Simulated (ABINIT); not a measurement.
# Be3N2 (P6_3/mmc): G0W0 with ABINIT, start to end, part 3 of 3

Aim: the G0W0 gap of Be3N2 (P6_3/mmc) on LDA, step by step.

ABINIT 10.8.3; LDA and many-body steps on it, plane waves. Known limits of the many-body steps: not at the basis limit; coarse k mesh.

So far. Step 4 (Empty states on the mesh, 3×3×1 mesh, 175 bands): On this mesh the gap is 4.608 eV. The earlier step found 3.452 eV, so this mesh misses an edge. Step 5 (Screening, 3×3×1 mesh, 167 bands, screening to 130.6 eV): Local fields lower ε∞ by 8 %. On a Γ-centred mesh this coarse the value itself is usually too large, while a short band sum pulls it down.

### 6. Self-energy, 3×3×1 mesh, 167 bands, screening to 130.6 eV

The self-energy is evaluated for the states that the input lists, and the levels follow from it, in one-shot runs by the linearised quasiparticle equation.

This step: G0W0 on LDA, plane waves, norm-conserving pseudopotentials.

run.abi

```
acell 3*1.0 Angstrom
rprim 
  2.841679226310 0.000000000023 0.000000000000
  -1.420839613175 2.460966399380 0.000000000000
  0.000000000000 0.000000000000 9.746841010000
ntypat 2
znucl 4 7
natom 10
typat 1 1 1 1 1 1 2 2 2 2
xred 
  0.333333333333 0.666666666667 0.078485970000
  0.666666666667 0.333333333333 0.578485970000
  0.666666666667 0.333333333333 0.921514030000
  0.333333333333 0.666666666667 0.421514030000
  0.000000000000 0.000000000000 0.250000000000
  0.000000000000 0.000000000000 0.750000000000
  0.000000000000 0.000000000000 0.000000000000
  0.000000000000 0.000000000000 0.500000000000
  0.333333333333 0.666666666667 0.250000000000
  0.666666666667 0.333333333333 0.750000000000
pp_dirpath "pseudos"
pseudos "Be.upf, N.upf"
ecut 38
ngkpt 3 3 1
nshiftk 1
shiftk 0 0 0
kptopt 1
chksymbreak 0
istwfk *1
occopt 1
irdwfk 1
optdriver 4
nband 167
gwcalctyp 0
ecutsigx 38
symsigma 1
nkptgw 3
kptgw 
  0.0000000000 0.0000000000 0.0000000000
  0.3333333333 0.0000000000 0.0000000000
  0.3333333333 0.3333333333 0.0000000000
bdgw 
  11 27
  11 27
  11 27
ecuteps 4.8
irdscr 1
ppmodel 1
indata_prefix "in"
outdata_prefix "out"
tmpdata_prefix "tmp"
```

Command:

```console
> OMP_NUM_THREADS=1 mpirun -n 8 abinit run.abi > log
```

Numbers of over 12 decimals in the logs are rounded to 6 here.

Log:

```text
.Version 10.8.3 of ABINIT. v10.8.2 released Aug 2026.

 Symmetries : space group P6_3/m m c (#194); Bravais hP (primitive hexag.)
[... echo of the input left out ...]
== DATASET  1 ==================================================================
-   mpi_nproc: 8, omp_nthreads: 1 (-1 if OMP is not activated)

--- !DatasetInfo
iteration_state: {dtset: 1, }
dimensions: {natom: 10, nkpt: 3, mband: 167, nsppol: 1, nspinor: 1, nspden: 1, mpw: 5169, }
cutoff_energies: {ecut:  38.0, pawecutdg:  -1.0, }
electrons: {nelect:   4.40000000E+01, charge:   0.00000000E+00, occopt:   1.00000000E+00, tsmear:   1.00000000E-02, }

 SIGMA: Calculation of the GW corrections

 Based on a program developped by R.W. Godby, V. Olevano, G. Onida, and L. Reining.
 Incorporated in ABINIT by V. Olevano, G.-M. Rignanese, and M. Torrent.
.Using double precision arithmetic ; gwpc =  8

[... cell and pseudopotentials left out ...]
--------------------------------------------------------------------------------

 ==== K-mesh for the wavefunctions ====
 Number of points in the irreducible wedge :     3
[... list of points left out ...]
 Together with 24 symmetry operations and time-reversal symmetry
 yields     9 points in the full Brillouin Zone.

 ==== Q-mesh for screening function ====
 Number of points in the irreducible wedge :     3
[... list of points left out ...]
 Together with 24 symmetry operations and time-reversal symmetry
 yields     9 points in the full Brillouin Zone.

 vcoul_init : cutoff-mode = AUXILIARY_FUNCTION
 q-points for optical limit:   1
     1)      0.000010    0.000020    0.000030
 setmesh: FFT mesh size selected  =    25x   25x  108
          total number of points  =        67500

 Number of electrons calculated from density =   44.0000; Expected =   44.0000
 average of density, n =  0.095656
 r_s =    1.3564
 omega_plasma =   29.8340 [eV]

 === KS Band Gaps ===
  >>>> For spin  1
   Minimum direct gap =   5.6865 [eV], located at k-point      :   0.3333  0.0000  0.0000
   Fundamental gap    =   4.6081 [eV], Top of valence bands at :   0.0000  0.0000  0.0000
                                       Bottom of conduction at :   0.3333  0.0000  0.0000
 SIGMA fundamental parameters:
 PLASMON POLE MODEL  1
 number of plane-waves for SigmaX                 5169
 number of plane-waves for SigmaC and W            241
 number of plane-waves for wavefunctions          5169
 number of bands                                   167
 number of independent spin polarizations            1
 number of spinorial components                      1
 number of k-points in IBZ                           3
 number of q-points in IBZ                           3
 number of symmetry operations                      24
 number of k-points in BZ                            9
 number of q-points in BZ                            9
 number of frequencies for dSigma/dE                 9
 frequency step for dSigma/dE [eV]                0.25
 number of omega for Sigma on real axis              0
 max omega for Sigma on real axis  [eV]           0.00
 zcut for avoiding poles [eV]                     0.10

 EPSILON^-1 parameters (SCR file):
 dimension of the eps^-1 matrix on file            241
 dimension of the eps^-1 matrix used               241
 number of plane-waves for wavefunctions          5169
 number of bands                                   167
 number of q-points in IBZ                           3
 number of frequencies                               2
 number of real frequencies                          1
 number of imag frequencies                          1

 matrix elements of self-energy operator (all in [eV])

 Perturbative Calculation

--- !SelfEnergy_ee
iteration_state: {dtset: 1, }
kpoint     : [   0.000,    0.000,    0.000, ]
spin       : 1
KS_gap     :    6.249
QP_gap     :    7.865
Delta_QP_KS:    1.616
data: !SigmaeeData |
     Band     E0 <VxcDFT>   SigX SigC(E0)      Z dSigC/dE  Sig(E)    E-E0       E
       11  -1.690 -13.593 -19.528   4.413   0.784  -0.276 -14.785  -1.193  -2.882
       12   0.611 -14.715 -19.825   3.824   0.804  -0.243 -15.749  -1.034  -0.423
       13   2.454 -15.286 -20.090   3.678   0.798  -0.254 -16.184  -0.898   1.556
       14   4.712 -16.941 -21.378   3.573   0.802  -0.246 -17.635  -0.693   4.018
       15   4.712 -16.941 -21.378   3.573   0.802  -0.246 -17.635  -0.693   4.018
       16   5.086 -17.234 -21.395   3.404   0.803  -0.245 -17.842  -0.608   4.478
       17   5.086 -17.234 -21.395   3.404   0.803  -0.245 -17.842  -0.608   4.478
       18   5.406 -17.170 -21.703   3.641   0.806  -0.241 -17.889  -0.719   4.687
       19   5.406 -17.170 -21.703   3.641   0.806  -0.241 -17.889  -0.719   4.687
       20   5.505 -17.249 -21.156   3.217   0.805  -0.242 -17.805  -0.556   4.949
[...]
--- !SelfEnergy_ee
iteration_state: {dtset: 1, }
kpoint     : [   0.333,    0.000,    0.000, ]
spin       : 1
KS_gap     :    5.686
QP_gap     :    7.412
Delta_QP_KS:    1.725
data: !SigmaeeData |
     Band     E0 <VxcDFT>   SigX SigC(E0)      Z dSigC/dE  Sig(E)    E-E0       E
[...]
--- !SelfEnergy_ee
iteration_state: {dtset: 1, }
kpoint     : [   0.333,    0.333,    0.000, ]
spin       : 1
KS_gap     :    5.798
QP_gap     :    7.547
Delta_QP_KS:    1.749
data: !SigmaeeData |
     Band     E0 <VxcDFT>   SigX SigC(E0)      Z dSigC/dE  Sig(E)    E-E0       E
[...]
23  11.130 -11.870  -6.001  -4.533   0.837  -0.194 -10.751   1.118  12.248
       24  12.102 -11.713  -6.110  -4.364   0.838  -0.193 -10.674   1.039  13.141
       25  12.102 -11.713  -6.110  -4.364   0.838  -0.193 -10.674   1.039  13.141
       26  13.999 -12.888  -6.715  -4.681   0.829  -0.207 -11.652   1.237  15.235
       27  13.999 -12.888  -6.715  -4.681   0.829  -0.207 -11.652   1.237  15.235

 New Fermi energy :        3.085068E-01 Ha ,    8.394899E+00 eV

 === QP Band Gaps ===
  >>>> For spin  1
   Minimum direct gap =   7.4117 [eV], located at k-point      :   0.3333  0.0000  0.0000
   Fundamental gap    =   6.2499 [eV], Top of valence bands at :   0.0000  0.0000  0.0000
                                       Bottom of conduction at :   0.3333  0.0000  0.0000

== END DATASET(S) ==============================================================
================================================================================

 -outvars: echo values of variables after computation  --------
           etotal      0.0000000000E+00
            nband         167
             nkpt           3
          spgroup         194
 [... the other variables as echoed above ...]

 Calculation completed.
```

Elapsed: 15 s, on 8 MPI ranks of Arm Neoverse V2, shared host; peak memory 1.3 GiB.

Numbers from this step:

| Item | Value |
| --- | --- |
| G0W0 gap on the points computed | 6.25 eV |
| starting gap on the mesh | 4.608 eV |
| k of the valence top | 0, 0, 0 |
| k of the conduction bottom | 0.3333, 0, 0 |
| Z at the valence top | 0.806 |
| Z at the conduction bottom | 0.836 |
| least direct G0W0 gap on the computed points | 7.412 eV |

The gap on the mesh goes from 4.61 eV to 6.25 eV, a correction of +1.64 eV. The start differs from the 3.45 eV found before because the two sample other k points.

Limits: finite bands, cutoff and mesh; coarse k mesh. v1 is the top filled band, c1 the lowest empty one. The levels before and after the correction (eV, zero at the valence-band top of each column):

```tsv
	conduction bottom	valence top
Kohn-Sham	4.61	0.00
G0W0	6.25	0.00
```

```tsv
	level	energy (eV)
Kohn-Sham	Γ v3	-0.393
Kohn-Sham	Γ v2-v1	0.000
Kohn-Sham	Γ c1	6.249
Kohn-Sham	Γ c2	7.185
Kohn-Sham	Γ c3	7.758
Kohn-Sham	(0.333 0 0) v3	-1.554
Kohn-Sham	(0.333 0 0) v2	-1.327
Kohn-Sham	(0.333 0 0) v1	-1.078
Kohn-Sham	(0.333 0 0) c1	4.608
Kohn-Sham	(0.333 0 0) c2	5.950
Kohn-Sham	(0.333 0 0) c3	7.317
G0W0	Γ v3	-0.321
G0W0	Γ v2-v1	0.000
G0W0	Γ c1	7.865
G0W0	Γ c2	9.031
G0W0	Γ c3	9.652
G0W0	(0.333 0 0) v3	-1.659
G0W0	(0.333 0 0) v2	-1.335
G0W0	(0.333 0 0) v1	-1.162
G0W0	(0.333 0 0) c1	6.250
G0W0	(0.333 0 0) c2	7.651
G0W0	(0.333 0 0) c3	9.233
```

### 7. Where the time went

Times are wall times on 8 MPI ranks of Arm Neoverse V2, shared host, good to a factor of about two.

```tsv
step	time	share	memory (GiB)
ground state	19 s	19 %	0.68
bands along the symmetry lines	14 s	14 %	0.63
empty states on the mesh	44 s	44 %	8.2
screening	9.4 s	9 %	1.2
self-energy	15 s	14 %	1.3
```

### 8. Results

| Property | Result |
| --- | --- |
| LDA gap | 3.29 eV, indirect |
| G0W0 gap on the mesh | 6.25 eV |
| G0W0 gap over the zone (rigid shift) | 4.93 eV |
| GW settings | 3×3×1 mesh, 167 bands, screening to 130.6 eV, Godby-Needs plasmon pole |
| known limits | not at the basis limit; coarse k mesh |

G0W0 moves the gap on the mesh from 4.61 eV to 6.25 eV (+1.64 eV), with Z of 0.81 and 0.84 at the edges. The mesh misses the band edges by 1.32 eV in all; a rigid shift gives 4.93 eV for the zone. Local fields lower the RPA ε∞ on this mesh from 5.49 to 5.07; a Γ-centred mesh this coarse tends to raise both, most where the direct gap is narrow, while a short band sum lowers them. The dearest step here is «empty states on the mesh». Bands and cutoff are finite, so the gap is not at the basis limit. The miss can reach some tenths of an eV and take either sign; the mesh is an error of its own. A denser mesh or path gives a starting gap of 3.29 eV: the GW mesh misses a band edge, so its gaps are not the fundamental one. The 3×3×1 mesh is coarse for this cell, which bears on the long-range parts of exchange and screening.

[Paths, hosts, dates, memory and timing lines, banners, echoed tables and standing remarks are left out of the program output.]

[Logs are printed without paths, hosts, clocks, repeated set-up lines and the standing remarks that a program may print on its own settings, such as how far it seeks lower states.]

[Runs of the session that timed out or met a known fault of the program may be left out.]

[Hosts, paths, dates, database ids (printed as entryN), source tags and the programs' standing remarks are cut or masked in the printed files.]

[G0W0 gaps are taken among the corrected bands and points alone; a level outside them can change the order at an edge.]

[Where the unnamed code stands beside ABINIT at settings called matched, ABINIT's density can come from a denser mesh and the files from another edition; pairs whose starting gaps differed by over 0.03 eV were left out, so agreement reads better than it is.]
